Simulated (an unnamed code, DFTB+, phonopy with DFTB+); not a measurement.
## RbCdF3 (Pm-3m): a ladder of cost for phonons

Wanted: phonons of RbCdF3 (Pm-3m) from tight binding beside DFT, with their cost.

Main program and level: unnamed code; DFT LDA, scalar-relativistic, plane waves, PAW (first level).

### Step 1. Starting point

The structure is cubic, space group Pm-3m (No. 221). The conventional cell has a = 4.425 Å, b = 4.425 Å, c = 4.425 Å, α = 90.00°, β = 90.00°, γ = 90.00°. Nearest to Rb lie 12 F at 3.13 Å. Cd has 6 F at 2.21 Å nearest. Nearest to F lie 2 Cd at 2.21 Å and 4 Rb at 3.13 Å. Farther neighbours and most contacts between anions are not listed.

### Step 2. A probe with smearing

A cheap run with smearing and empty bands tells whether the crystal has a gap, which sets the smearing width and the k meshes later on.

File input.yaml:

```yaml
crystal:
  lattice:
    - [4.42498073, 0.0, 0.0]
    - [0.0, 4.42498073, 0.0]
    - [0.0, 0.0, 4.42498073]
  atoms:
    - { symbol: Rb, position: [0.0, 0.0, 0.0] }
    - { symbol: Cd, position: [0.5, 0.5, 0.5] }
    - { symbol: F, position: [0.0, 0.5, 0.5] }
    - { symbol: F, position: [0.5, 0.0, 0.5] }
    - { symbol: F, position: [0.5, 0.5, 0.0] }
kpoints:
  mp_grid: { grid: [4, 4, 4] }
hamiltonian:
  xc: lda
scf:
  occupations: { method: gaussian, width: 0.1 }
output:
  forces: true
  stress: true
  eigenvalues: true
```

Started as:

```
> dft run input.yaml --threads 2 --pin off --max-ram 5120MiB --backend cpu --events-out ev --progress --plain --runs-dir out
```

Numbers of over 12 decimals in the logs are rounded to 6 here.

Output:

```text
Engine: dft, x86_64-unknown-linux-gnu
Pseudopotentials: kind: paw
Pseudopotential: Rb, paw, valence charge 9, recommended cutoff 420 eV (normal), Rb.paw
Pseudopotential: Cd, paw, valence charge 20, recommended cutoff 420 eV (normal), Cd.paw
Pseudopotential: F, paw, valence charge 7, recommended cutoff 420 eV (normal), F.paw
Functional definition: SPW92
  exchange = slater_x
  correlation = pw_c
Crystal: 5 atoms, lattice volume = 86.643 Å³
Basis set: ecut = 420 eV, 1743 PW (Γ)
Bands: 30, of which v1, the nominal top of the filled ones, is band 25 counted from 1 (24 counted from 0)
Symmetry: 48 space group operations
Space group: Pm-3m (ITA 221), of the structure as read, at distance tolerance 4.4e-5 Å
k-points: 10 of 64
Non-local potential: Rb, projectors of the file, l = 0: 3, l = 1: 2, l = 2: 2
Non-local potential: Cd, projectors of the file, l = 0: 3, l = 1: 2, l = 2: 2, l = 3: 1
[...]
Σ components = -13673.649915   (vs F -13673.649915, Δ=0.00e0)
--- Forces (eV/Å), atoms counted from 1 ---
  atom   1  Rb    -0.00000000     0.00000000     0.00000000
  atom   2  Cd     0.00000000     0.00000000     0.00000000
  atom   3  F      0.00000000    -0.00000000    -0.00000000
  atom   4  F      0.00000000    -0.00000000     0.00000000
  atom   5  F      0.00000000     0.00000000     0.00000000
  max |Σ_I F_I| component: 2.94e-28 eV/Å
--- Stress (GPa, compression-positive) ---
       -4.251156      -0.000000       0.000000
       -0.000000      -4.251156       0.000000
        0.000000       0.000000      -4.251156
  P = ⅓ Tr σ = -4.2512 GPa (-42.512 kbar)
--- Band table (eV; the first three rows and the last of 10) ---
  k-point 0: bands = [... 21 lower, 2.2538, 2.3860, 2.3860, 2.3860, 6.8424, 11.8792, 11.8792, 12.6234]
  k-point 1: bands = [... 21 lower, 2.2606, 2.2606, 2.4171, 2.4171, 7.8591, 11.8619, 12.2714, 13.2200]
  k-point 2: bands = [... 21 lower, 2.2355, 2.2355, 2.4869, 2.4869, 9.4148, 10.8655, 12.7094, 13.9175]
  k-point 9: bands = [... 21 lower, 2.6715, 2.6715, 3.9414, 3.9414, 11.3301, 11.3301, 11.3301, 12.3669]
[key lines of the parts left out:]
SCF converged after 7 iterations
Free energy (F): -13673.649915 eV
Fermi energy:    5.395520 eV
```

Wall time 0.37 s (2 threads of AMD EPYC 9R45, shared host); peak memory 0.38 GiB; 0.63 s of CPU time.

Worked out from the results:

* pressure: -4.251 GPa
* gap on the k-mesh: 2.901 eV
* volume per atom: 17.33 Å³

A gap of 2.9 eV opens on this mesh, so the crystal is taken as an insulator; the start stands at -4.3 GPa.

### Step 3. Relaxing the cell and atoms

Harmonic phonons need atoms free of forces, and the cell at zero pressure is wanted, so the reference level first brings cell and atoms to rest.

input.yaml, the sections that differ from step 2:

```yaml
kpoints:
  mp_grid: { grid: [6, 6, 6] }
scf:
  occupations: { method: gaussian, width: 0.02 }
relax:
  adjacent_minimum: "off"
  f_tol: 0.005
  max_steps: 80
  cell: { stress_tol: 0.05 }
# crystal, hamiltonian, output: as in step 2
```

Output:

```text
[...]
Crystal: 5 atoms, lattice volume = 86.643 Å³
Basis set: ecut = 420 eV, 1743 PW (Γ)
Bands: 30, of which v1, the nominal top of the filled ones, is band 25 counted from 1 (24 counted from 0)
Symmetry: 48 space group operations
[...]
k-points: 20 of 216
[...]
SCF iter   1: F=—  HF=-13673.713487 eV  |F-HF|=—  |Δ(HF+E_count)|=         —  Δρ=1.87e-2  dr2=2.22e-1  ethr=1.77e-3  ⟨swp⟩=6.5  Hψ=2577  notcnv=0
[...]
SCF iter   7: F=-13673.649726 eV  HF=-13673.649726 eV  |F-HF|=6.74e-9  |Δ(HF+E_count)|=   1.17e-7  Δρ=5.14e-6  dr2=2.45e-8  ethr=2.00e-10  ⟨swp⟩=9.8  Hψ=2729  notcnv=0
SCF 1 converged in 7 iterations: F = -13673.649726 eV  dr2 = 2.45e-8
[...]
relax step   1: F+E_penalty+E_count = -13673.64972562 eV  Δ(F+E_penalty+E_count) = +0.000e0 eV  max|allowed force component| = 3.706e-29 eV/Å  Δτ_max = 0.0000 Å  P = -4.251 GPa  Ω = 86.643 Å³  (7 SCF iters, dr2 threshold 1.00e-7 eV, accepted)
[...]
relax step   2: F+E_penalty+E_count = -13673.74288905 eV  Δ(F+E_penalty+E_count) = -9.316e-2 eV  max|allowed force component| = 6.353e-29 eV/Å  Δτ_max = 0.0000 Å  P = -0.012 GPa  Ω = 81.457 Å³  energy of the carried Pulay correction = +2.051e-2 eV  (6 SCF iters, dr2 threshold 5.00e-7 eV, accepted)
[...]
relax step   4: F+E_penalty+E_count = -13673.73046604 eV  Δ(F+E_penalty+E_count) = -2.117e-3 eV  max|allowed force component| = 1.545e-29 eV/Å  Δτ_max = 0.0000 Å  P = +0.041 GPa  Ω = 81.034 Å³  energy of the carried Pulay correction = +1.684e-3 eV  (5 SCF iters, dr2 threshold 3.39e-7 eV, accepted)
[...]
relax step   5: F+E_penalty+E_count = -13673.72919806 eV  Δ(F+E_penalty+E_count) = +1.268e-3 eV  max|allowed force component| = 1.007e-29 eV/Å  Δτ_max = 0.0000 Å  P = +0.019 GPa  Ω = 81.034 Å³  stress off target by 1.92e-2 GPa  SCF on the basis re-selected at this cell (its energy is not comparable with the rows above)  (6 SCF iters)
[...]
SCF converged after 6 iterations
Free energy (F): -13673.729198 eV
[...]
Internal energy: -13673.729198 eV  (E = F + TS)
E sigma→0 (E₀):  -13673.729198 eV
Fermi energy:    6.477498 eV
[...]
--- Stress (GPa, compression-positive) ---
        0.019162      -0.000000       0.000000
       -0.000000       0.019162       0.000000
        0.000000       0.000000       0.019162
  P = ⅓ Tr σ = 0.0192 GPa (0.192 kbar)
--- Band table (eV; the first three rows and the last of 20) ---
  k-point 0: bands = [... 21 lower, 2.8651, 3.0415, 3.0415, 3.0415, 7.9579, 12.6433, 12.6433, 13.8639, ... 1 higher]
  k-point 1: bands = [... 21 lower, 2.8827, 2.9637, 3.0572, 3.0572, 8.4656, 12.8524, 12.8526, 13.9868, ... 1 higher]
  k-point 2: bands = [... 21 lower, 2.8687, 3.0520, 3.1437, 3.1437, 9.6980, 12.6036, 13.3029, 14.9715, ... 1 higher]
  k-point 19: bands = [... 21 lower, 3.3312, 3.3312, 4.9970, 4.9970, 12.2590, 12.2590, 12.2590, 13.8300, ... 1 higher]
--- Relaxed structure (3 steps of the walk, 3 accepted, 2 SCFs on fresh bases) ---
  F+E_penalty+E_count = -13673.72919806 eV   max|allowed force component| = 1.007e-29 eV/Å   (the final SCF, on the basis selected at the relaxed cell)
  cell:  # Å, volume = 81.0341 Å³
    - [4.327356, 0, 0]
    - [0, 4.327356, 0.0]
    - [0, 0.0, 4.327356]
  atoms:
    - { symbol: Rb, position: [0, 0, 0] }
    - { symbol: Cd, position: [0.5, 0.5, 0.5] }
    - { symbol: F, position: [0, 0.5, 0.5] }
    - { symbol: F, position: [0.5, 0, 0.5] }
    - { symbol: F, position: [0.5, 0.5, 0] }
```

The job ended after 2.6 s (2 threads; peak memory 0.43 GiB).

Step by step:

| step | energy less that of the first step (eV) | largest force component (eV/Å) | pressure (GPa) | volume (Å³) |
| --- | --- | --- | --- | --- |
| 1 | 0.0000 | 0.0000 | -4.25 | 86.64 |
| 2 | -0.0932 | 0.0000 | -0.01 | 81.46 |
| 3* | -0.0786 | 0.0000 | -0.37 | 81.46 |
| 4 | -0.0807 | 0.0000 | 0.04 | 81.03 |
| 5* | -0.0795 | 0.0000 | 0.02 | 81.03 |

Relaxation steps marked * repeat the geometry before them on a plane-wave basis chosen anew for their cell, so energy and pressure can jump there.

Forces are held to the 48 operations that the run works with; a distortion that breaks them can't arise in this run.

| conventional cell, symmetrised | before | after | change |
| --- | --- | --- | --- |
| a (Å) | 4.425 | 4.327 | -2.2 % |
| b (Å) | 4.425 | 4.327 | -2.2 % |
| c (Å) | 4.425 | 4.327 | -2.2 % |
| volume (Å³/atom) | 17.33 | 16.21 | -6.5 % |

Final coordinates:

```cif
data_structure
_symmetry_space_group_name_H-M 'P 1'
_symmetry_Int_Tables_number 1
_cell_length_a 4.3274
_cell_length_b 4.3274
_cell_length_c 4.3274
_cell_angle_alpha 90.000
_cell_angle_beta 90.000
_cell_angle_gamma 90.000
_cell_volume 81.03
loop_
_atom_site_label
_atom_site_type_symbol
_atom_site_fract_x
_atom_site_fract_y
_atom_site_fract_z
_atom_site_occupancy
Rb1 Rb 0.00000 0.00000 0.00000 1
Cd2 Cd 0.50000 0.50000 0.50000 1
F3 F 0.00000 0.50000 0.50000 1
F4 F 0.50000 0.00000 0.50000 1
F5 F 0.50000 0.50000 0.00000 1
```

Worked out from the results:

```yaml
pressure: 0.01916 GPa
gap_on_the_k_mesh: 2.961 eV
volume_per_atom: 16.21 Å³
```

### Step 4. Tight relaxation

Linear response wants forces and stress near zero, so the relaxation is tightened. Mesh or smearing change with it, which can move the cell a little.

File input.yaml:

```yaml
crystal:
  lattice:
    - [4.3273556232, 0.0, 0.0]
    - [0.0, 4.3273556232, 0.0]
    - [0.0, 0.0, 4.3273556232]
  atoms:
    - { symbol: Rb, position: [0.0, 0.0, 0.0] }
    - { symbol: Cd, position: [0.5, 0.5, 0.5] }
    - { symbol: F, position: [0.0, 0.5, 0.5] }
    - { symbol: F, position: [0.5, 0.0, 0.5] }
    - { symbol: F, position: [0.5, 0.5, 0.0] }
kpoints:
  mp_grid: { grid: [8, 8, 8] }
hamiltonian:
  xc: lda
scf:
  occupations: { method: fixed }
output:
  forces: true
  stress: true
  eigenvalues: true
relax:
  adjacent_minimum: "off"
  f_tol: 0.001
  max_steps: 60
  cell: { stress_tol: 0.01 }
```

Output:

```text
[...]
Crystal: 5 atoms, lattice volume = 81.034 Å³
Basis set: ecut = 420 eV, 1575 PW (Γ)
Bands: 30, of which v1, the nominal top of the filled ones, is band 25 counted from 1 (24 counted from 0)
Symmetry: 48 space group operations
[...]
k-points: 35 of 512
[...]
SCF iter   1: F=—  HF=-13673.791866 eV  |F-HF|=—  |Δ(HF+E_count)|=         —  Δρ=1.92e-2  dr2=2.16e-1  ethr=1.77e-3  ⟨swp⟩=5.0  Hψ=3770  notcnv=0  defer=88
[...]
SCF iter   7: F=-13673.729188 eV  HF=-13673.729188 eV  |F-HF|=1.40e-9  |Δ(HF+E_count)|=   1.62e-7  Δρ=3.40e-6  dr2=1.65e-8  ethr=2.00e-10  ⟨swp⟩=9.1  Hψ=6022  notcnv=0
SCF 1 converged in 7 iterations: F = -13673.729188 eV  dr2 = 1.65e-8
[...]
relax step   1: F+E_penalty+E_count = -13673.72918823 eV  Δ(F+E_penalty+E_count) = +0.000e0 eV  max|allowed force component| = 2.814e-29 eV/Å  Δτ_max = 0.0000 Å  P = +0.020 GPa  Ω = 81.034 Å³  (7 SCF iters, dr2 threshold 1.00e-7 eV, accepted)
[...]
relax step   2: F+E_penalty+E_count = -13673.72911065 eV  Δ(F+E_penalty+E_count) = +7.758e-5 eV  max|allowed force component| = 1.730e-29 eV/Å  Δτ_max = 0.0000 Å  P = -0.000 GPa  Ω = 81.054 Å³  energy of the carried Pulay correction = -7.881e-5 eV  (5 SCF iters, dr2 threshold 1.03e-9 eV, accepted)
[...]
relax step   3: F+E_penalty+E_count = -13673.72921532 eV  Δ(F+E_penalty+E_count) = -1.047e-4 eV  max|allowed force component| = 1.041e-29 eV/Å  Δτ_max = 0.0000 Å  P = +0.002 GPa  Ω = 81.054 Å³  stress off target by 1.90e-3 GPa  SCF on the basis re-selected at this cell (its energy is not comparable with the rows above)  (6 SCF iters)
basis re-selected at this cell: Δ(F+E_penalty+E_count) = -1.047e-4 eV, ΔP = +0.002 GPa vs the last step (what re-selecting the basis moved, of the pressure what is left beyond the Pulay correction that the steps carried, after the strain that the cell walked since its last selection, with what the two solves' SCF thresholds leave and, on support functions, any second-order correction that the steps lacked; it is no m [...]
SCF converged after 6 iterations
Free energy (F): -13673.729215 eV
[...]
Internal energy: -13673.729215 eV  (E = F + TS)
E sigma→0 (E₀):  -13673.729215 eV
Fermi energy:    4.992987 eV
[...]
--- Stress (GPa, compression-positive) ---
        0.001903      -0.000000       0.000000
       -0.000000       0.001903      -0.000000
        0.000000      -0.000000       0.001903
  P = ⅓ Tr σ = 0.0019 GPa (0.019 kbar)
--- Band table (eV; the first three rows and the last of 35) ---
  k-point 0: bands = [... 21 lower, 2.8628, 3.0390, 3.0390, 3.0390, 7.9537, 12.6405, 12.6405, 13.8592, ... 1 higher]
  k-point 1: bands = [... 21 lower, 2.8757, 2.9863, 3.0453, 3.0453, 8.2461, 12.7618, 12.7816, 13.9123, ... 1 higher]
  k-point 2: bands = [... 21 lower, 2.8789, 2.9581, 3.0914, 3.0914, 9.0234, 12.8513, 13.0686, 14.3232, ... 1 higher]
  k-point 34: bands = [... 21 lower, 3.3287, 3.3287, 4.9930, 4.9930, 12.2555, 12.2555, 12.2555, 13.8245, ... 1 higher]
--- Relaxed structure (2 steps of the walk, 2 accepted, 1 SCFs on fresh bases) ---
[...]
cell:  # Å, volume = 81.0538 Å³
    - [4.327707, 0, 0]
    - [0, 4.327707, 0.0]
    - [0, 0.0, 4.327707]
  atoms:
    - { symbol: Rb, position: [0, 0, 0] }
    - { symbol: Cd, position: [0.5, 0.5, 0.5] }
    - { symbol: F, position: [0, 0.5, 0.5] }
    - { symbol: F, position: [0.5, 0, 0.5] }
    - { symbol: F, position: [0.5, 0.5, 0] }
```

Wall time 3 s (2 threads); peak memory 0.43 GiB; 5.1 s of CPU time.

Little changed from the start: no atom moved by 0.005 Å and no cell edge by 0.1 %.

Numbers from this step:

```
pressure : 0.001903 GPa
```

The pressure is down to 0.002 GPa, small enough for phonons.

[end of part 1 of 3]

[Host names and launcher messages were left out of these logs when they were recorded.]

[Logs are printed without paths, hosts, clocks, repeated set-up lines and the standing remarks that a program may print on its own settings, such as how far it seeks lower states.]

[Hosts, paths, dates, database ids (printed as entryN), source tags and the programs' standing remarks are cut or masked in the printed files.]
